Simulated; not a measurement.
# Ga_Mg (+1) in a 54-atom cell of MgO (Fm-3m)

How does the lattice of MgO (Fm-3m) respond to Ga_Mg at charge +1, and which states lie at the filling edge? The model is a cell of 54 host atoms with 1 Mg taken out and 1 Ga put in.

Main program and level: unnamed code; plane-wave PAW DFT, r2SCAN; relaxation and single points of a defect supercell at fixed charge in a uniform background.

### 1. Set-up

The cell holds 54 atoms: 26 Mg, 27 O and 1 Ga. Cell: a = 8.925 Å, b = 8.925 Å, c = 8.925 Å, α = 60.0°, β = 60.0°, γ = 60.0°. It derives from MgO (space group Fm-3m). Nearest the centre at fractional (0.667, 0.667, 0.333): Ga51 at 0.00 Å, O28 at 2.10 Å, O44 at 2.10 Å, O32 at 2.10 Å, O34 at 2.10 Å, O46 at 2.10 Å, O50 at 2.10 Å, Mg9 at 2.98 Å. The cell carries charge +1.

Structure file:

```xyz
54
Lattice="0.0000 6.3112 6.3112 6.3112 0.0000 6.3112 6.3112 6.3112 0.0000" Properties=species:S:1:pos:R:3 pbc="T T T"
Mg    0.0000    0.0000    0.0000
O     2.1037    2.1037    2.1037
Mg    2.1037    2.1037    0.0000
O     4.2075    4.2075    2.1037
Mg    4.2075    4.2075    0.0000
O     6.3112    6.3112    2.1037
Mg    2.1037    0.0000    2.1037
O     4.2075    2.1037    4.2075
Mg    4.2075    2.1037    2.1037
O     6.3112    4.2075    4.2075
Mg    6.3112    4.2075    2.1037
O     8.4150    6.3112    4.2075
Mg    4.2075    0.0000    4.2075
O     6.3112    2.1037    6.3112
Mg    6.3112    2.1037    4.2075
O     8.4150    4.2075    6.3112
Mg    8.4150    4.2075    4.2075
O    10.5187    6.3112    6.3112
Mg    0.0000    2.1037    2.1037
O     2.1037    4.2075    4.2075
Mg    2.1037    4.2075    2.1037
O     4.2075    6.3112    4.2075
Mg    4.2075    6.3112    2.1037
O     6.3112    8.4150    4.2075
Mg    2.1037    2.1037    4.2075
O     4.2075    4.2075    6.3112
Mg    4.2075    4.2075    4.2075
O     6.3112    6.3112    6.3112
Mg    6.3112    6.3112    4.2075
O     8.4150    8.4150    6.3112
Mg    4.2075    2.1037    6.3112
O     6.3112    4.2075    8.4150
Mg    6.3112    4.2075    6.3112
O     8.4150    6.3112    8.4150
Mg    8.4150    6.3112    6.3112
O    10.5187    8.4150    8.4150
Mg    0.0000    4.2075    4.2075
O     2.1037    6.3112    6.3112
Mg    2.1037    6.3112    4.2075
O     4.2075    8.4150    6.3112
Mg    4.2075    8.4150    4.2075
O     6.3112   10.5187    6.3112
Mg    2.1037    4.2075    6.3112
O     4.2075    6.3112    8.4150
Mg    4.2075    6.3112    6.3112
O     6.3112    8.4150    8.4150
Mg    6.3112    8.4150    6.3112
O     8.4150   10.5187    8.4150
Mg    4.2075    4.2075    8.4150
O     6.3112    6.3112   10.5187
Ga    6.3112    6.3112    8.4150
O     8.4150    8.4150   10.5187
Mg    8.4150    8.4150    8.4150
O    10.5187   10.5187   10.5187
```

Known beforehand: the electronic dielectric constant, 3.24, and the static one, 10.37, from a response run on this crystal (DFPT, PBEsol) at that run's own cell.

The cell's shortest repeat is 8.9 Å.

### 2. Relaxing the atoms, r2SCAN

Each atom starts 0.05 Å or so off its site in a random direction: a symmetric start keeps its symmetry, and would miss off-centre moves and Jahn–Teller distortions. Forces are taken at one point at (¼, ¼, ¼). The cell holds 1 electron fewer than the neutral one, with a uniform background that keeps it neutral on the whole.

File qp1.relax/input.yaml:

```yaml
crystal:
  lattice:
    - [0.0, 2.10374764, 2.10374764]
    - [2.10374764, 0.0, 2.10374764]
    - [2.10374764, 2.10374764, 0.0]
  atoms:
    - { symbol: Mg, position: [0.0, 0.0, 0.0] }
    - { symbol: O, position: [0.5, 0.5, 0.5] }
  supercell: [3, 3, 3]
  defects: [{ substitution: { at: 50, symbol: Ga } }]
total_charge: 1
basis:
  ecutwfc: 500
  xc_grid: 2
hamiltonian:
  xc: r2scan
  pseudopotentials: { kind: paw, paw: { folder: soft_1 } }
kpoints:
  mp_grid: { grid: [1, 1, 1], shift: [0.25, 0.25, 0.25] }
scf:
  occupations: { method: fixed }
  max_iter: 100
output:
  forces: true
  charged_corrections: { epsilon: 3.24, static_epsilon: 10.37 }
relax:
  f_tol: 0.02
  max_steps: 80
  random_displacement: { amplitude: 0.05, seed: 4627 }
checkpoint:
  write: "../qp1.relax.run"
  compress: false
  write_wavefunctions: true
  write_every: 100000
```

On the command line:

```sh
> dft run input.yaml --threads 4 --pin off --max-ram 7536MiB --backend cpu --events-out ev --progress --plain --runs-dir out
```

Numbers of over 12 decimals in the logs are rounded to 6 here.

What it wrote:

```text
[... repeated set-up lines and file paths are left out, and long positions are rounded to six places ...]
Engine: dft, aarch64-unknown-linux-gnu
Pseudopotentials: kind: paw
Pseudopotential: Mg, paw, valence charge 10, recommended cutoff 500 eV (meta_gga), soft_1/Mg.paw
Pseudopotential: O, paw, valence charge 6, recommended cutoff 500 eV (meta_gga), soft_1/O.paw
Pseudopotential: Ga, paw, valence charge 13, recommended cutoff 500 eV (meta_gga), soft_1/Ga.paw
Functional definition: r2SCAN
  parameter k0 = 0.174
  parameter k1 = 0.065
  parameter a1 = 4.9479
  exchange = r2scan_x(k0 = k0, k1 = k1, a1 = a1)
  correlation = r2scan_c
Crystal: 54 atoms, lattice volume = 502.776 Å³
Basis set: ecut = 500 eV, 12675 PW (Γ), exchange–correlation on 144×144×144 points (8 copies of the dense FFT grid, shifted against one another)
Bands: 271, of which v1, the nominal top of the filled ones, is band 217 counted from 1 (216 counted from 0)
Symmetry: 1 space group operations
k-points: 1
Non-local potential: Mg, projectors of the file, l = 0: 3, l = 1: 2, l = 2: 1
Non-local potential: O, projectors of the file, l = 0: 2, l = 1: 2, l = 2: 1
Non-local potential: Ga, projectors of the file, l = 0: 2, l = 1: 2, l = 2: 3, l = 3: 1
PAW form: soft (Blöchl's): semilocal exchange-correlation on the pseudo side does not see the compensation charge
PAW frozen core: Mg, regenerated for the run's functional (the file was generated under x = pbe(κ = 0.804, μ = 0.219515), c = pbe(β = 0.066725))
PAW frozen core: O, regenerated for the run's functional (the file was generated under x = pbe(κ = 0.804, μ = 0.219515), c = pbe(β = 0.066725))
PAW frozen core: Ga, regenerated for the run's functional (the file was generated under x = pbe(κ = 0.804, μ = 0.219515), c = pbe(β = 0.066725))
PAW one-centre angular grid: Mg, 302 points (default); XC on 224 Gauss nodes
PAW one-centre angular grid: O, 302 points (default); XC on 160 Gauss nodes
PAW one-centre angular grid: Ga, 590 points (default); XC on 160 Gauss nodes
Initial density: superposition of atomic densities (chi_scale 0.1, normalization cell, long waves kept (reshape's long-wave potential 0.06 eV rms))
Initial wavefunctions: pseudopotential atomic-orbital guess
Functional: x = r2scan, c = r2scan; τ floored in thin density (d = 2e-4 eV/Å³)
SCF iter   1: F=—  HF=-69314.707150 eV  |F-HF|=—  |Δ(HF+E_count)|=         —  Δρ=8.87e-2  dr2=2.22e1  dr2_τ=1.93e0  ethr=3.10e-3  ⟨swp⟩=5.0  Hψ=779  notcnv=0  defer=52
preconditioner: auto → Resta (q_TF=auto, 2.662 Å⁻¹)  ε∞=3.0  [insulator: Δε(μ)=4.978 eV  Ē_g=17.396 eV  n_scr=168 (ndim 8)  ℏωp=24.9 eV  f_vac=0.000  ε∞_Penn≈3.0]
SCF iter   2: F=—  HF=-69320.305426 eV  |F-HF|=—  |Δ(HF+E_count)|=    5.60e0  Δρ=4.45e-2  dr2=6.20e0  dr2_τ=2.73e-1  ethr=3.10e-3  ⟨swp⟩=2.0  Hψ=484  notcnv=0  defer=51
SCF iter   3: F=—  HF=-69323.849765 eV  |F-HF|=—  |Δ(HF+E_count)|=    3.54e0  Δρ=9.75e-3  dr2=3.15e-1  dr2_τ=2.87e-2  ethr=1.43e-3  ⟨swp⟩=2.0  Hψ=426  notcnv=0  defer=51
SCF iter   4: F=—  HF=-69324.053506 eV  |F-HF|=—  |Δ(HF+E_count)|=   2.04e-1  Δρ=4.19e-3  dr2=6.10e-2  dr2_τ=6.53e-3  ethr=7.25e-5  ⟨swp⟩=3.0  Hψ=339  notcnv=0  defer=52
SCF iter   5: F=—  HF=-69324.036916 eV  |F-HF|=—  |Δ(HF+E_count)|=   1.66e-2  Δρ=1.01e-3  dr2=2.77e-3  dr2_τ=1.58e-4  ethr=1.41e-5  ⟨swp⟩=3.0  Hψ=339  notcnv=0  defer=52
SCF iter   6: F=—  HF=-69324.040679 eV  |F-HF|=—  |Δ(HF+E_count)|=   3.76e-3  Δρ=3.10e-4  dr2=2.88e-4  dr2_τ=3.53e-5  ethr=6.38e-7  ⟨swp⟩=2.0  Hψ=386  notcnv=0  defer=52
SCF iter   7: F=—  HF=-69324.040610 eV  |F-HF|=—  |Δ(HF+E_count)|=   6.91e-5  Δρ=7.75e-5  dr2=1.35e-5  dr2_τ=2.00e-6  ethr=6.64e-8  ⟨swp⟩=2.0  Hψ=327  notcnv=0  defer=52
SCF iter   8: F=-69324.040630 eV  HF=-69324.040630 eV  |F-HF|=7.15e-7  |Δ(HF+E_count)|=   2.03e-5  Δρ=2.31e-5  dr2=1.24e-6  dr2_τ=1.69e-7  ethr=2.30e-9  ⟨swp⟩=4.0  Hψ=745  notcnv=0
SCF 1 converged in 8 iterations: F = -69324.040630 eV  dr2 = 1.24e-6
  greatest PAW one-centre occupation: 1.000 electrons in one spin orbital (limit 2), on the Mg atom at site 48 (counted from 0), in its partial waves of l = 0
relax step   1: F+E_penalty+E_count = -69324.04062950 eV  Δ(F+E_penalty+E_count) = +0.000e0 eV  max|allowed force component| = 2.013e0 eV/Å  Δτ_max = 0.0000 Å  (8 SCF iters, dr2 threshold 1.00e-5 eV, accepted)
[... the SCF cycles and remarks between the steps are left out from here to the last step ...]
relax step   2: F+E_penalty+E_count = -69325.13571674 eV  Δ(F+E_penalty+E_count) = -1.095e0 eV  max|allowed force component| = 9.574e-1 eV/Å  Δτ_max = 0.0713 Å  (6 SCF iters, dr2 threshold 1.00e-4 eV, accepted)
relax step   3: F+E_penalty+E_count = -69325.48036199 eV  Δ(F+E_penalty+E_count) = -3.446e-1 eV  max|allowed force component| = 3.602e-1 eV/Å  Δτ_max = 0.0862 Å  (6 SCF iters, dr2 threshold 5.73e-5 eV, accepted)
relax step   4: F+E_penalty+E_count = -69325.50042134 eV  Δ(F+E_penalty+E_count) = -2.006e-2 eV  max|allowed force component| = 5.821e-3 eV/Å  Δτ_max = 0.0213 Å  (4 SCF iters, dr2 threshold 1.84e-5 eV, accepted)
iter 1 solved again at ethr=2.21e-9 eV; its pass at ethr=3.10e-3 eV (dr2=9.60e-6 eV) is discarded
SCF iter   1: F=—  HF=-69325.500417 eV  |F-HF|=—  |Δ(HF+E_count)|=         —  Δρ=6.14e-5  dr2=9.60e-6  dr2_τ=1.31e-6  ethr=2.21e-9  ⟨swp⟩=1.0  Hψ=662  notcnv=0  defer=52
SCF iter   2: F=—  HF=-69325.500421 eV  |F-HF|=—  |Δ(HF+E_count)|=   4.84e-6  Δρ=3.60e-5  dr2=3.57e-6  dr2_τ=2.49e-7  ethr=2.21e-9  ⟨swp⟩=2.0  Hψ=305  notcnv=0  defer=52
SCF iter   3: F=—  HF=-69325.500423 eV  |F-HF|=—  |Δ(HF+E_count)|=   2.06e-6  Δρ=9.44e-6  dr2=3.25e-7  dr2_τ=2.06e-8  ethr=8.22e-10  ⟨swp⟩=2.0  Hψ=391  notcnv=0  defer=52
SCF iter   4: F=-69325.500423 eV  HF=-69325.500423 eV  |F-HF|=1.60e-9  |Δ(HF+E_count)|=   1.69e-7  Δρ=2.35e-6  dr2=2.06e-8  dr2_τ=1.45e-9  ethr=2.30e-11  ⟨swp⟩=5.0  Hψ=824  notcnv=0
SCF 5 converged in 4 iterations: F = -69325.500423 eV  dr2 = 2.06e-8
relax step   5: F+E_penalty+E_count = -69325.50042324 eV  Δ(F+E_penalty+E_count) = -1.902e-6 eV  max|allowed force component| = 5.919e-3 eV/Å  Δτ_max = 0.0000 Å  (4 SCF iters, accepted)
NSCF: frozen V_eff on 1 k-points
the band table was solved once a step of the walk had ended and its energy, with any forces and stress, was formed, with the checks that follow a solve (1128 applications of the Hamiltonian). They found nothing against the state; [...]
iter 1 solved again at ethr=4.74e-12 eV; its pass at ethr=3.10e-3 eV (dr2=2.06e-8 eV) is discarded
SCF iter   1: F=—  HF=-69325.500423 eV  |F-HF|=—  |Δ(HF+E_count)|=         —  Δρ=2.35e-6  dr2=2.06e-8  dr2_τ=1.45e-9  ethr=4.74e-12  ⟨swp⟩=1.0  Hψ=753  notcnv=0
SCF iter   2: F=-69325.500423 eV  HF=-69325.500423 eV  |F-HF|=1.51e-9  |Δ(HF+E_count)|=   4.00e-9  Δρ=1.37e-6  dr2=7.55e-9  dr2_τ=4.65e-10  ethr=4.74e-12  ⟨swp⟩=3.0  Hψ=524  notcnv=0
SCF 6 converged in 2 iterations: F = -69325.500423 eV  dr2 = 7.55e-9
NSCF: frozen V_eff on 1 k-points
the band table was solved once a step of the walk had ended and its energy, with any forces and stress, was formed, with the checks that follow a solve (792 applications of the Hamiltonian). They found nothing against the state; [...]
SCF converged after 2 iterations
Free energy (F): -69325.500423 eV
Harris-Foulkes:  -69325.500423 eV  (|F-HF|=1.51e-9)
Internal energy: -69325.500423 eV  (E = F + TS)
E sigma→0 (E₀):  -69325.500423 eV
Fermi energy:    7.768250 eV
--- Per-component energies (eV) ---
  E_band       = -8114.086990
  E_kinetic    = 6628.469576
  E_local      = -45394.995380  (includes V_loc(G=0)·N_el)
  E_nonlocal   = 6379.647673
  E_hartree    = 15520.416368
  E_xc         = -2684.396840
  E_vxc        = -3841.450780  (∫ρ·V_xc dr)
  E_paw        = -14383.260656  (= ΣΔE_a)
  E_vpaw       = -3171.058811  (= ΣTr[D̂ρ^β])
  E_aug_tail   = 0.007754  (compensation charges beyond the density's cutoff)
  E_vtau       = 244.461030  (kinetic-family band-sum trace: ∫τ·v_τ [+ j·A + Jᵃ·Aᵃ] dr)
  E_ewald      = -35389.192033
  E_core_change = -2.196885  (= ΣΔE_core)
  E_smearing   = -0.000000  (= −TS)
  E_closure    = -0.000000  (closes the sum)
  E_deformation_potential = 18.455795  (in the stress; not in F)
  Σ components = -69325.500423   (vs F -69325.500423, Δ=0.00e0)
--- Forces (eV/Å), atoms counted from 1 ---
  atom   1  Mg    -0.00074764    -0.00090594    -0.00487890
  atom   2  O     -0.00096093     0.00081486     0.00002829
  [... 25 atoms left out ...]
  atom  28  O     -0.00435903    -0.00278637     0.00217905
  [... 3 atoms left out ...]
  atom  32  O     -0.00593993     0.00323354    -0.00186008
  [... 1 atom left out ...]
  atom  34  O     -0.00292634     0.00299176     0.00454866
  atom  35  Mg     0.00132621    -0.00033503    -0.00063615
  [... 8 atoms left out ...]
  atom  44  O     -0.00237846    -0.00438413    -0.00233643
  [... 1 atom left out ...]
  atom  46  O      0.00254090    -0.00184125     0.00530101
  atom  47  Mg    -0.00026716     0.00185732    -0.00108751
  [... 2 atoms left out ...]
  atom  50  O      0.00222894     0.00395279     0.00473252
  atom  51  Ga     0.00470449    -0.00271232    -0.00540292
  [... 1 atom left out ...]
  atom  53  Mg     0.00087855     0.00098808    -0.00050744
  [... 1 atom left out ...]
  max |Σ_I F_I| component: 2.89e-2 eV/Å
--- Charged-cell corrections in eV (Makov–Payne, q = +1.000 e, ε = 10.370) ---
  F (periodic)     = -69325.500423  (uncorrected; the corrections below are reported, never added to it)
  E_corr1          = +0.252188  (monopole, q²α_M/2εL)
  F Makov-Payne    = -69325.248235  (F + E_corr1; no measured alignment; for a localised charge, not one spread in a band: unchecked)
  no potential alignment in this run, which stands beside a crystal: run the host's input off dft write-host-input, and read the two finished runs by dft place-levels (neither reads a slab, a wire or a sheet, whose cell leaves a vacuum)
--- Band table (eV) ---
  k-point 0: bands = ["-67.1564", "-67.1535", "-67.1534", "-67.1533", [... 263 left out ...] "21.3774", "21.3776", "21.4325", "21.5148"]
--- Relaxed structure (5 steps of the walk, 5 accepted, 0 SCFs on fresh bases) ---
  F+E_penalty+E_count = -69325.50042324 eV   max|allowed force component| = 5.919e-3 eV/Å
  atoms:
    - { symbol: Mg, position: [0.001973, 0.001487, -0.002364] }
    - { symbol: O, position: [0.167286, 0.166842, 0.165129] }
    [... 25 atoms left out ...]
    - { symbol: O, position: [0.506368, 0.505904, 0.493118] }
    [... 3 atoms left out ...]
    - { symbol: O, position: [0.506330, 0.827662, 0.171380] }
    [... 1 atom left out ...]
    - { symbol: O, position: [0.506477, 0.827746, 0.493255] }
    - { symbol: Mg, position: [0.331838, 0.666811, 0.667771] }
    [... 8 atoms left out ...]
    - { symbol: O, position: [0.828081, 0.505921, 0.171423] }
    [... 1 atom left out ...]
    - { symbol: O, position: [0.828237, 0.505981, 0.493265] }
    - { symbol: Mg, position: [0.667299, 0.331350, 0.667770] }
    [... 2 atoms left out ...]
    - { symbol: O, position: [0.828165, 0.827698, 0.171550] }
    - { symbol: Ga, position: [0.667379, 0.666805, 0.332270] }
    [... 1 atom left out ...]
    - { symbol: Mg, position: [0.667354, 0.666871, 0.667743] }
    [... 1 atom left out ...]
```

It took 100 s on 4 threads of Arm Neoverse N1, shared host; peak memory 1.5 GiB; 6.3 min of CPU time.

Relaxation path:

```
step  energy less that of the first step (eV)  largest force component (eV/Å)
   1                                   0.0000                          2.0127
   2                                  -1.0951                          0.9574
   3                                  -1.4397                          0.3602
   4                                  -1.4598                          0.0058
   5                                  -1.4598                          0.0059
```

The atoms that moved most (Å, from the sites as typed, ahead of the random displacement, the mean shift of all atoms taken out):

```csv
atom,dx,dy,dz,length
O50,0.001,0.001,-0.073,0.073
O44,0.073,-0.001,-0.001,0.073
O28,-0.001,-0.001,0.072,0.073
O34,-0.072,0.001,0.001,0.072
O46,0.001,-0.072,0.001,0.072
O32,-0.001,0.072,-0.001,0.072
Mg15,0.000,0.014,0.014,0.020
Mg49,-0.014,-0.014,-0.001,0.019
```

The largest force component ends at 0.0059 eV/Å, within the tolerance of 0.02 eV/Å. The energy fell by 1.46 eV, counted from the randomly displaced start.

Neighbours of Ga51 at the end:

| atom | distance (Å) |
| --- | --- |
| O50 | 2.030 |
| O44 | 2.031 |
| O46 | 2.031 |
| O28 | 2.032 |
| O34 | 2.032 |
| O32 | 2.032 |
| Mg13 | 2.994 |
| Mg9 | 2.994 |
| Mg37 | 2.994 |
| Mg47 | 2.994 |
| Mg15 | 2.994 |
| Mg45 | 2.994 |
| Mg39 | 2.994 |
| Mg53 | 2.994 |
| Mg49 | 2.994 |
| Mg21 | 2.994 |

(Part 1 of 2 ends here.)

[Logs are printed without paths, hosts, clocks, repeated set-up lines and the standing remarks that a program may print on its own settings, such as how far it seeks lower states.]

[Hosts, paths, dates, database ids (printed as entryN), source tags and the programs' standing remarks are cut or masked in the printed files.]

[A defect's name tells the site on which it was built; relaxed atoms can leave that site.]

[For some hosts the program warned that the k-mesh of the response run may be too coarse for force constants and the static dielectric constant; such warnings are not shown here.]
